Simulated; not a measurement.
# EuGe3Ir: which magnetic order is lowest

Does EuGe3Ir prefer parallel or opposed moments?

Program: an electronic-structure code. Level of theory: PBE; plane-wave spin-polarised DFT, collinear, default PAW files, self-consistent single point. Results are calculated unless marked as measured.

In doubt: couplings from runs with rigid moments are approximate, which bears on exchange couplings and what follows from them.

### 1. The starting structure

The structure is tetragonal, space group I4mm (No. 107). Conventional cell: a = 4.472 Å, b = 4.472 Å, c = 10.135 Å, α = 90.00°, β = 90.00°, γ = 90.00°. Nearest to Eu lie 12 Ge at 3.28 to 3.42 Å and 5 Ir at 3.52 Å. Nearest to Ge lie 2 Ir at 2.47 Å and 6 Ge at 2.77 to 3.16 Å and 4 Eu at 3.34 to 3.42 Å. Ge has 1 Ir at 2.40 Å and 4 Ge at 2.77 Å and 4 Eu at 3.28 Å nearest. Nearest to Ir lie 5 Ge at 2.40 to 2.47 Å and 5 Eu at 3.52 Å. Farther neighbours are not listed.

### 2. Order 1, typed as ferro +

The first start has every moment pointing the same way.

File input.yaml:

```yaml
crystal:
  lattice:
    - [-2.236154, 2.236154, 5.067373]
    - [2.236154, -2.236154, 5.067373]
    - [2.236154, 2.236154, -5.067373]
  atoms:
    - { symbol: Eu, position: [0.000351, 0.000351, 0.0], spin: 7.0 }
    - { symbol: Ge, position: [0.245076, 0.745076, 0.5] }
    - { symbol: Ge, position: [0.745076, 0.245076, 0.5] }
    - { symbol: Ge, position: [0.584381, 0.584381, 0.0] }
    - { symbol: Ir, position: [0.347716, 0.347716, 0.0] }
magnetization:
  spin_polarized: true
kpoints:
  mp_grid: { grid: [10, 10, 10] }
hamiltonian:
  xc: pbe
scf:
  occupations: { method: fermi_dirac, width: 0.05 }
  lower_state_search: "off"
checkpoint:
  write: ground.run
  compress: false
  write_wavefunctions: false
  write_every: 100000
```

Launch:

```sh
$ dft run input.yaml --threads 4 --pin off --max-ram 8192MiB --backend cpu --events-out ev --progress --plain --runs-dir out
```

Numbers of over 12 decimals in the logs are rounded to 6 here.

What it wrote:

```text
Engine: dft, x86_64-unknown-linux-gnu
Pseudopotentials: kind: paw
Pseudopotential: Eu, paw, valence charge 17, recommended cutoff 420 eV (normal), Eu.paw
Pseudopotential: Ge, paw, valence charge 14, recommended cutoff 420 eV (normal), Ge.paw
Pseudopotential: Ir, paw, valence charge 17, recommended cutoff 420 eV (normal), Ir.paw
Functional definition: PBE
  parameter kappa = 0.804
  parameter beta = 0.066725
  exchange = pbe_x(kappa = kappa, mu = beta*pi^2/3)
  correlation = pbe_c(beta = beta)
Crystal: 5 atoms, lattice volume = 101.355 Å³
Basis set: ecut = 420 eV, 1985 PW (Γ)
Bands: 50, of which v1, the nominal top of the filled ones, is band 38 counted from 1 (37 counted from 0)
Symmetry: 8 space group operations
Space group: I4mm (ITA 107), of the structure as read, at distance tolerance 4.7e-5 Å
Magnetic group: BNS 107.227 (UNI 887), of the structure as read, at distance tolerance 4.7e-5 Å
k-points: 102 of 1000 (time reversal used)
Non-local potential: Eu, projectors of the file, l = 0: 3, l = 1: 2, l = 2: 2, l = 3: 3
Non-local potential: Ge, projectors of the file, l = 0: 2, l = 1: 2, l = 2: 3, l = 3: 1
Non-local potential: Ir, projectors of the file, l = 0: 3, l = 1: 2, l = 2: 2, l = 3: 1
PAW form: soft (Blöchl's): semilocal exchange-correlation on the pseudo side does not see the compensation charge
PAW one-centre angular grid: Eu, 590 points (default); XC on 64 Gauss nodes
PAW one-centre angular grid: Ge, 590 points (default); XC on 64 Gauss nodes
PAW one-centre angular grid: Ir, 590 points (default); XC on 64 Gauss nodes
Initial density: superposition of atomic densities (chi_scale 0.1, normalization cell)
Starting moments: Σ|m| = 7 μB on 1 of 5 sites
Initial wavefunctions: pseudopotential atomic-orbital guess
Functional: x = pbe(κ = 0.804, μ = 0.219515), c = pbe(β = 0.066725)
SCF iter   1: F=—  HF=-33588.038644 eV  |F-HF|=—  |Δ(HF+E_count)|=         —  Δρ=2.00e-1 (↑2.00e-1 ↓1.53e-1)  dr2=4.48e0  dr2_m=2.86e1  M=7.149 μB ∫|m|=7.380 μB  β_m=1.00  ethr=3.10e-3  ⟨swp⟩=6.1  Hψ=34195  notcnv=0  defer=2
preconditioner: auto → Kerker (q_TF=auto, 2.600 Å⁻¹)  [metal: Δε(μ)=0.022 eV  Ē_g=17.021 eV  σ=0.050 eV  W_gap=0.11  n_scr=32 (ndim 8)  ℏωp=30.0 eV  f_vac=0.000  D(μ)=1.69/eV (n_scr^D=10)]
spin=Collinear: Kerker preconditioning applied to the charge; magnetization (m = ρ↑ − ρ↓) channel mixes plain (no charge-response kernel on spin).
SCF iter   2: F=—  HF=-33581.456157 eV  |F-HF|=—  |Δ(HF+E_count)|=    6.58e0  Δρ=1.93e-2 (↑1.43e-2 ↓1.93e-2)  dr2=1.29e0  dr2_m=1.04e-1  M=6.685 μB ∫|m|=6.914 μB  β_m=0.30  ethr=3.10e-3  ⟨swp⟩=3.0  Hψ=25346  notcnv=0  defer=603
SCF iter   3: F=—  HF=-33585.487922 eV  |F-HF|=—  |Δ(HF+E_count)|=    4.03e0  Δρ=3.28e-2 (↑3.28e-2 ↓1.13e-2)  dr2=1.10e0  dr2_m=3.17e-1  M=6.938 μB ∫|m|=7.150 μB  β_m=1.00  ethr=1.70e-3  ⟨swp⟩=2.1  Hψ=16453  notcnv=0  defer=593
SCF iter   4: F=—  HF=-33587.320728 eV  |F-HF|=—  |Δ(HF+E_count)|=    1.83e0  Δρ=2.98e-2 (↑2.98e-2 ↓5.75e-3)  dr2=9.86e-1  dr2_m=2.31e-1  M=6.484 μB ∫|m|=6.685 μB  β_m=0.30  ethr=1.45e-3  ⟨swp⟩=3.0  Hψ=20616  notcnv=0  defer=598
SCF iter   5: F=—  HF=-33588.656590 eV  |F-HF|=—  |Δ(HF+E_count)|=    1.34e0  Δρ=2.46e-2 (↑2.46e-2 ↓4.09e-3)  dr2=7.26e-1  dr2_m=1.22e-1  M=6.929 μB ∫|m|=7.122 μB  β_m=1.00  ethr=1.30e-3  ⟨swp⟩=2.8  Hψ=18844  notcnv=0  defer=553
SCF iter   6: F=—  HF=-33589.242252 eV  |F-HF|=—  |Δ(HF+E_count)|=   5.86e-1  Δρ=7.47e-3 (↑7.47e-3 ↓3.26e-3)  dr2=9.25e-2  dr2_m=8.33e-3  M=6.818 μB ∫|m|=7.005 μB  β_m=1.00  ethr=9.55e-4  ⟨swp⟩=2.7  Hψ=20195  notcnv=0  defer=576
SCF iter   7: F=—  HF=-33589.570752 eV  |F-HF|=—  |Δ(HF+E_count)|=   3.29e-1  Δρ=2.52e-2 (↑2.52e-2 ↓2.03e-3)  dr2=6.80e-1  dr2_m=1.57e-1  M=6.523 μB ∫|m|=6.707 μB  β_m=0.30  ethr=1.22e-4  ⟨swp⟩=3.2  Hψ=21252  notcnv=0  defer=613
SCF iter   8: F=—  HF=-33589.656682 eV  |F-HF|=—  |Δ(HF+E_count)|=   8.59e-2  Δρ=1.84e-3 (↑1.23e-3 ↓1.84e-3)  dr2=9.48e-3  dr2_m=3.93e-4  M=6.714 μB ∫|m|=6.905 μB  β_m=1.00  ethr=1.22e-4  ⟨swp⟩=2.7  Hψ=16482  notcnv=0  defer=600
SCF iter   9: F=—  HF=-33589.714538 eV  |F-HF|=—  |Δ(HF+E_count)|=   5.79e-2  Δρ=3.73e-3 (↑3.73e-3 ↓9.79e-4)  dr2=9.09e-3  dr2_m=5.03e-3  M=6.766 μB ∫|m|=6.958 μB  β_m=1.00  ethr=1.25e-5  ⟨swp⟩=2.1  Hψ=19031  notcnv=0  defer=600
SCF iter  10: F=—  HF=-33589.743211 eV  |F-HF|=—  |Δ(HF+E_count)|=   2.87e-2  Δρ=1.82e-3 (↑1.82e-3 ↓3.86e-4)  dr2=5.02e-3  dr2_m=5.80e-4  M=6.762 μB ∫|m|=6.955 μB  β_m=1.00  ethr=1.20e-5  ⟨swp⟩=2.3  Hψ=16013  notcnv=0  defer=600
[...]
spin-set hold released at iteration 11 (site moments contracting): the magnetisation degrees of freedom join the quasi-Newton model from the next iteration; the mixer history was flushed
[...]
SCF iter  15: F=—  HF=-33589.778730 eV  |F-HF|=—  |Δ(HF+E_count)|=   2.94e-3  Δρ=5.44e-4 (↑5.44e-4 ↓8.67e-5)  dr2=2.39e-4  dr2_m=8.88e-5  M=6.740 μB ∫|m|=6.933 μB  β_m=0.72  ethr=2.19e-7  ⟨swp⟩=2.2  Hψ=18123  notcnv=0  defer=593
SCF iter  16: F=—  HF=-33589.778724 eV  |F-HF|=—  |Δ(HF+E_count)|=   6.41e-6  Δρ=1.70e-4 (↑1.70e-4 ↓1.45e-5)  dr2=3.08e-5  dr2_m=7.10e-6  M=6.742 μB ∫|m|=6.935 μB  β_m=0.86  ethr=2.19e-7  ⟨swp⟩=1.0  Hψ=9628  notcnv=0  defer=593
SCF iter  17: F=—  HF=-33589.778722 eV  |F-HF|=—  |Δ(HF+E_count)|=   1.42e-6  Δρ=2.77e-5 (↑2.77e-5 ↓3.55e-6)  dr2=1.08e-6  dr2_m=1.54e-7  M=6.744 μB ∫|m|=6.936 μB  β_m=0.70  ethr=4.05e-8  ⟨swp⟩=1.2  Hψ=9898  notcnv=0  defer=593
iter 18 met the thresholds in force, and the SCF goes on: an eigenvalue changes by 0.61 meV, over its tolerance of 0.50 meV (output.eigenvalues, Limitations)
SCF iter  18: F=-33589.778722 eV  HF=-33589.778722 eV  |F-HF|=1.47e-8  |Δ(HF+E_count)|=   6.86e-8  Δρ=4.88e-6 (↑4.88e-6 ↓1.78e-6)  dr2=3.29e-8  dr2_m=5.27e-9  M=6.744 μB ∫|m|=6.937 μB  β_m=0.85  ethr=1.32e-10  ⟨swp⟩=9.3  Hψ=38764  notcnv=0
iter 19 met the thresholds in force, and the SCF goes on: an eigenvalue changes by 1.66 meV, over its tolerance of 0.50 meV (output.eigenvalues, Limitations)
SCF iter  19: F=-33589.778722 eV  HF=-33589.778722 eV  |F-HF|=8.00e-8  |Δ(HF+E_count)|=   5.78e-9  Δρ=7.40e-6 (↑7.40e-6 ↓1.30e-6)  dr2=8.09e-8  dr2_m=1.09e-8  M=6.744 μB ∫|m|=6.937 μB  β_m=1.00  ethr=4.32e-11  ⟨swp⟩=1.1  Hψ=22989  notcnv=0
Mixer restart at iter 19: flushing history
SCF iter  20: F=-33589.778700 eV  HF=-33589.778723 eV  |F-HF|=2.29e-5  |Δ(HF+E_count)|=   1.26e-6  Δρ=1.29e-4 (↑1.29e-4 ↓1.32e-5)  dr2=2.16e-5  dr2_m=3.72e-6  M=6.743 μB ∫|m|=6.935 μB  β_m=1.00  ethr=4.32e-11  ⟨swp⟩=2.9  Hψ=18912  notcnv=0  κ⁻¹=1.0e0(r=1)
SCF iter  21: F=-33589.778722 eV  HF=-33589.778722 eV  |F-HF|=1.28e-8  |Δ(HF+E_count)|=   1.26e-6  Δρ=1.22e-6 (↑1.22e-6 ↓9.87e-7)  dr2=1.40e-8  dr2_m=7.23e-11  M=6.744 μB ∫|m|=6.937 μB  ethr=4.32e-11  ⟨swp⟩=1.5  Hψ=31527  notcnv=0
SCF 1 converged in 21 iterations: F = -33589.778722 eV  dr2 = 1.40e-8
  greatest PAW one-centre occupation: 1.000 electrons in one spin orbital (limit 2), on the Ir atom at site 4 (counted from 0), in its partial waves of l = 0
SCF converged after 21 iterations
an eigenvalue changed by more than its tolerance at an iteration that met the thresholds in force, so the SCF went on 2 times, its first undamped step at iteration 19: the last check found none over its tolerance
Magnetization: 6.7439 μB (41.3719 up, 34.6281 down)
Absolute magnetization: 6.9357 μB (∫|ρ↑−ρ↓|, with the PAW one-centre terms)
Spin contamination: 0.1221 ħ² per cell (⟨S²⟩ above its minimum at these occupations)
Per-site moments (μB) at R_I (Å): [(6.697130, 1.350963), (-0.011290, 1.017334), (-0.011290, 1.017334), (-0.0085195, 0.989398), (-0.032352, 0.989398)]
Free energy (F): -33589.778722 eV
Harris-Foulkes:  -33589.778722 eV  (|F-HF|=1.28e-8)
Internal energy: -33589.753361 eV  (E = F + TS)
E sigma→0 (E₀):  -33589.766041 eV
Entropy (-TS):   -0.025361 eV (-5.072 meV/atom)
Fermi energy:    13.402060 eV
--- Per-component energies (eV) ---
  E_band       = -486.594432
  E_kinetic    = 1312.761745
  E_local      = -10000.390492  (includes V_loc(G=0)·N_el)
  E_nonlocal   = 1792.181596
  E_hartree    = 4246.541277
  E_xc         = -675.343840
  E_vxc        = -701.279263  (∫ρ·V_xc dr)
  E_paw        = -21664.942921  (= ΣΔE_a)
  E_vpaw       = -1382.949125  (= ΣTr[D̂ρ^β])
  E_aug_tail   = 0.001071  (compensation charges beyond the density's cutoff)
  E_ewald      = -8600.561797
  E_smearing   = -0.025361  (= −TS)
  E_closure    = -0.000000  (closes the sum)
  Σ components = -33589.778722   (vs F -33589.778722, Δ=0.00e0)
```

It took 50 s on 4 threads of Intel Xeon 6975P-C (Granite Rapids), shared host; peak memory 0.96 GiB.

Site moment by atom:

| atom | site moment (μB) |
| --- | --- |
| Eu1 | 6.70 |
| Ge2 | -0.01 |
| Ge3 | -0.01 |
| Ge4 | -0.01 |
| Ir5 | -0.03 |

The run ends ferromagnetic, with moments up to 6.70 μB.

### 3. Start 2: antiferro q=(0,0,1/2) +−

Wavevectors q are in fractions of the reciprocal vectors of the first cell as typed.

Opposed moments come next; the k mesh has the same density, so that energies compare.

This order needs a doubled cell of 10 atoms.

input.yaml, the sections that differ from step 2:

```yaml
crystal:
  lattice:
    - [-2.236154, 2.236154, 5.067373]
    - [2.236154, -2.236154, 5.067373]
    - [4.472308, 4.472308, -10.134746]
  atoms:
    - { symbol: Eu, position: [0.000351, 0.000351, 0.0], spin: 7.0 }
    - { symbol: Eu, position: [0.000351, 0.000351, 0.5], spin: -7.0 }
    - { symbol: Ge, position: [0.245076, 0.745076, 0.25] }
    - { symbol: Ge, position: [0.245076, 0.745076, 0.75] }
    - { symbol: Ge, position: [0.745076, 0.245076, 0.25] }
    - { symbol: Ge, position: [0.745076, 0.245076, 0.75] }
    - { symbol: Ge, position: [0.584381, 0.584381, 0.0] }
    - { symbol: Ge, position: [0.584381, 0.584381, 0.5] }
    - { symbol: Ir, position: [0.347716, 0.347716, 0.0] }
    - { symbol: Ir, position: [0.347716, 0.347716, 0.5] }
kpoints:
  mp_grid: { grid: [10, 10, 5] }
# magnetization, hamiltonian, scf, checkpoint: as in step 2
```

What it wrote:

```text
[...]
Crystal: 10 atoms, lattice volume = 202.711 Å³
Basis set: ecut = 420 eV, 3943 PW (Γ)
Bands: 100, of which v1, the nominal top of the filled ones, is band 76 counted from 1 (75 counted from 0)
Symmetry: 4 space group operations
[...]
k-points: 93 of 500 (time reversal used)
[...]
Starting moments: Σ|m| = 14 μB on 2 of 10 sites
Starting magnetic order: antiferromagnet; a translation exchanges its spin sublattices: spin-degenerate at every k-point
[...]
SCF iter   1: F=—  HF=-67176.165531 eV  |F-HF|=—  |Δ(HF+E_count)|=         —  Δρ=1.78e-1 (↑1.78e-1 ↓1.78e-1)  dr2=8.95e0  dr2_m=5.72e1  M=0.000 μB ∫|m|=14.723 μB  β_m=1.00  ethr=3.10e-3  ⟨swp⟩=5.4  Hψ=30174  notcnv=0  defer=402
[...]
SCF iter  18: F=-67179.562446 eV  HF=-67179.562446 eV  |F-HF|=2.17e-8  |Δ(HF+E_count)|=   2.22e-7  Δρ=1.95e-6 (↑1.95e-6 ↓1.95e-6)  dr2=5.56e-8  dr2_m=7.18e-10  M=0.000 μB ∫|m|=13.876 μB  ethr=6.58e-11  ⟨swp⟩=10.8  Hψ=49285  notcnv=0
SCF 1 converged in 18 iterations: F = -67179.562446 eV  dr2 = 5.56e-8
[...]
SCF converged after 18 iterations
Magnetization: 0.0000 μB (76.0000 up, 76.0000 down)
Absolute magnetization: 13.8800 μB (∫|ρ↑−ρ↓|, with the PAW one-centre terms)
[...]
Per-site moments (μB) at R_I (Å): [(6.708059, 1.350963), (-6.708059, 1.350963), (-1.6561123134069486e-16, 1.017334), (6.3996061429383e-18, 1.017334), (-3.7109264725389295e-17, 1.017334), (1.1189557917519397e-17, 1.017334), (0.00198426, 0.989398), (-0.00198426, 0.989398), (-0.012750, 0.989398), (0.012750, 0.989398)]
Free energy (F): -67179.562446 eV
[...]
Internal energy: -67179.513062 eV  (E = F + TS)
E sigma→0 (E₀):  -67179.537754 eV
Entropy (-TS):   -0.049384 eV (-4.938 meV/atom)
Fermi energy:    13.414420 eV
[...]
```

It took 65 s on 4 threads; peak memory 2.2 GiB.

Site moment by atom:

| atom | site moment (μB) |
| --- | --- |
| Eu1 | 6.71 |
| Eu2 | -6.71 |
| Ge3 | 0.00 |
| Ge4 | 0.00 |
| Ge5 | 0.00 |
| Ge6 | 0.00 |
| Ge7 | 0.00 |
| Ge8 | 0.00 |
| Ir9 | -0.01 |
| Ir10 | 0.01 |

The run ends antiferromagnetic, with moments up to 6.71 μB, 0.500 meV an atom below the first run in free energy.

### 4. Start 3: antiferro q=(0,1/2,0) +−

A self-consistent run from these starting moments shows which magnetic state they lead to.

This order needs a doubled cell of 10 atoms.

This run holds the same structure in another cell (b 5.973 → 11.946 Å, c 11.946 → 5.973 Å).

input.yaml, the sections that differ from step 3:

```yaml
crystal:
  lattice:
    - [-2.236154, 2.236154, 5.067373]
    - [4.472308, -4.472308, 10.134746]
    - [2.236154, 2.236154, -5.067373]
  atoms:
    - { symbol: Eu, position: [0.000351, 0.0001755, 0.0], spin: 7.0 }
    - { symbol: Eu, position: [0.000351, 0.5001755, 0.0], spin: -7.0 }
    - { symbol: Ge, position: [0.245076, 0.372538, 0.5] }
    - { symbol: Ge, position: [0.245076, 0.872538, 0.5] }
    - { symbol: Ge, position: [0.745076, 0.122538, 0.5] }
    - { symbol: Ge, position: [0.745076, 0.622538, 0.5] }
    - { symbol: Ge, position: [0.584381, 0.2921905, 0.0] }
    - { symbol: Ge, position: [0.584381, 0.7921905, 0.0] }
    - { symbol: Ir, position: [0.347716, 0.173858, 0.0] }
    - { symbol: Ir, position: [0.347716, 0.673858, 0.0] }
kpoints:
  mp_grid: { grid: [10, 5, 10] }
# magnetization, hamiltonian, scf, checkpoint: as in step 3
```

What it wrote:

```text
[...]
Crystal: 10 atoms, lattice volume = 202.711 Å³
Basis set: ecut = 420 eV, 3953 PW (Γ)
Bands: 100, of which v1, the nominal top of the filled ones, is band 76 counted from 1 (75 counted from 0)
Symmetry: 2 space group operations
[...]
k-points: 141 of 500 (time reversal used)
[...]
Starting moments: Σ|m| = 14 μB on 2 of 10 sites
[...]
Free energy (F): -67179.569299 eV
[...]
Internal energy: -67179.520608 eV  (E = F + TS)
E sigma→0 (E₀):  -67179.544954 eV
Entropy (-TS):   -0.048691 eV (-4.869 meV/atom)
Fermi energy:    13.416878 eV
[...]
[key lines of the parts left out:]
SCF converged after 20 iterations
Magnetization: 0.0000 μB (76.0000 up, 76.0000 down)
```

Elapsed: 1.9 min, on 4 threads; peak memory 3 GiB; 7 min of CPU time.

Site moment by atom:

| atom | site moment (μB) |
| --- | --- |
| Eu1 | 6.71 |
| Eu2 | -6.71 |
| Ge3 | 0.00 |
| Ge4 | 0.00 |
| Ge5 | -0.01 |
| Ge6 | 0.01 |
| Ge7 | 0.00 |
| Ge8 | 0.00 |
| Ir9 | 0.00 |
| Ir10 | 0.00 |

The run ends antiferromagnetic, with moments up to 6.71 μB, 1.19 meV an atom below the first run in free energy.

### 5. Run 4 (antiferro q=(1/2,1/2,1/2) +−)

The density is converged from the given moments; the state reached depends on that start.

The cell is doubled to 10 atoms to hold this order.

This run holds the same structure in another cell (a 5.973 → 11.946 Å, b 11.946 → 10.135 Å, c 5.973 → 4.472 Å, α 136.0 → 90.0°, β 136.0 → 68.0°, γ 63.9 → 32.0°).

input.yaml, the sections that differ from step 4:

```yaml
crystal:
  lattice:
    - [-4.472308, 4.472308, 10.134746]
    - [0.0, 0.0, 10.134746]
    - [0.0, 4.472308, 0.0]
  atoms:
    - { symbol: Eu, position: [0.0, 0.000351, 0.0], spin: 7.0 }
    - { symbol: Eu, position: [0.5, 0.000351, 0.0], spin: -7.0 }
    - { symbol: Ge, position: [0.5, 0.745076, 0.5] }
    - { symbol: Ge, position: [0.0, 0.745076, 0.5] }
    - { symbol: Ge, position: [0.0, 0.245076, 0.5] }
    - { symbol: Ge, position: [0.5, 0.245076, 0.5] }
    - { symbol: Ge, position: [0.0, 0.584381, 0.0] }
    - { symbol: Ge, position: [0.5, 0.584381, 0.0] }
    - { symbol: Ir, position: [0.0, 0.347716, 0.0] }
    - { symbol: Ir, position: [0.5, 0.347716, 0.0] }
kpoints:
  mp_grid: { grid: [5, 10, 10] }
# magnetization, hamiltonian, scf, checkpoint: as in step 4
```

What it wrote:

```text
[...]
Free energy (F): -67179.567621 eV
[...]
Internal energy: -67179.517379 eV  (E = F + TS)
E sigma→0 (E₀):  -67179.542500 eV
Entropy (-TS):   -0.050242 eV (-5.024 meV/atom)
Fermi energy:    13.400144 eV
[...]
[key lines of the parts left out:]
SCF converged after 20 iterations
Magnetization: 0.0000 μB (76.0000 up, 76.0000 down)
```

Wall time 58 s (4 threads); peak memory 1.7 GiB; 3.6 min of CPU time.

The run ends antiferromagnetic, with moments up to 6.71 μB, 1.02 meV an atom below the first run in free energy.

### 6. The states side by side

Lowest of the starts tried; no proof of the ground state. Ranking, by row:

| typed order | final state | order kept | energy over the lowest (meV an atom) | energy (meV a magnetic atom) | largest moment (μB) | net moment (μB a cell) | atoms |
| --- | --- | --- | --- | --- | --- | --- | --- |
| antiferro q=(0,1/2,0) +- | antiferromagnetic | yes | 0 | 0 | 6.708 | 0 | 10 |
| antiferro q=(1/2,1/2,1/2) +- | antiferromagnetic | yes | 0.168 | 0.839 | 6.706 | 0 | 10 |
| antiferro q=(0,0,1/2) +- | antiferromagnetic | yes | 0.685 | 3.427 | 6.708 | 0 | 10 |
| ferro + | ferromagnetic | yes | 1.185 | 5.927 | 6.697 | 6.744 | 5 |

### 7. Against a Heisenberg model

Couplings from a run on the lowest state (rigid moments), the nearest shells, then any above a tenth of the largest J:

| pair | distance (Å) | mean J (meV) | range within the shell (meV) |
| --- | --- | --- | --- |
| Eu–Eu | 4.47 | 0.147 | 0.051 |
| Eu–Eu | 5.97 | -0.0738 | 0 |
| Eu–Eu | 6.32 | -0.423 | 0 |
| Eu–Eu | 8.70 | -0.129 | 0 |
| Eu–Eu | 8.94 | 0.0313 | 0 |
| Eu–Eu | 10.00 | -0.0306 | 0 |
| Eu–Eu | 10.13 | -0.0345 | 0 |
| Eu–Eu | 10.76 | -0.0557 | 0 |

With E = −Σ J e·e over ordered pairs, summed pair by pair out to 11.08 Å, the orders cost (meV a magnetic atom):

| typed order | self-consistent | from the couplings |
| --- | --- | --- |
| antiferro q=(0,1/2,0) +- | 0.0 | 0.0 |
| antiferro q=(1/2,1/2,1/2) +- | 0.8 | 0.6 |
| antiferro q=(0,0,1/2) +- | 3.4 | 3.6 |
| ferro + | 5.9 | 6.8 |

### 8. What came out

```yaml
lowest_state_found: antiferromagnetic (typed antiferro q=(0,1/2,0) +−)
largest_site_moment_in_that_state: 6.71 μB
net_moment_a_cell_in_that_state: 0 μB
next_state: antiferromagnetic, 0.839 meV a magnetic atom higher
```

In words: Of the runs that finished, the antiferromagnetic state from the start «antiferro q=(0,1/2,0) +−» lies lowest, with moments up to 6.71 μB, 0.84 meV a magnetic atom below the next, another antiferromagnetic state. The two lowest states lie so close that the mesh, the functional or spin–orbit coupling could swap them. The moments on Eu change by no more than 1 % between the orders, so they keep their size. A coupling run on the lowest state with moments reads a negative rotation (-2.2 meV a cell at q = (0.25, -0.33, -0.25) of its cell, a point of a coarse mesh), so another order, collinear or not, may lie lower; for orders in the ranking the self-consistent energies outweigh this reading. The couplings rank the orders as the self-consistent runs do; the largest miss is 0.910 meV, on an order at 5.93 meV. These are free energies at a smearing of 0.05 eV; extrapolated to zero width the step to the next state is 1.23 meV a magnetic atom.

**Limits.** Only free energies at a smearing of 0.05 eV are compared; with states at the Fermi level the differences shift at zero width. Only 4 distinct end states were reached, which is no proof of the ground state: further patterns and wavevectors are not in the ranking. The cell is a computed entry of a database, at its computed volume; whether it is the phase that this substance takes at low temperature was not checked, so the results belong to this structure alone. The program's own search for lower states was off in the run that this rests on. Without a U the 4f levels lie too near the Fermi level, which distorts moments, couplings and any orbital moment. The 4f shell is half filled, so it carries no orbital moment to first order.

[Logs and program files are shortened in this print: banners, set-up blocks, solver, clock and traceback lines can be left out without a mark of their own.]

[Logs are printed without paths, hosts, clocks, repeated set-up lines and the standing remarks that a program may print on its own settings, such as how far it seeks lower states.]

[Hosts, paths, dates, database ids (printed as entryN), source tags and the programs' standing remarks are cut or masked in the printed files.]

[Where a cell is said to come from a database of computed structures, the database is the Materials Project.]
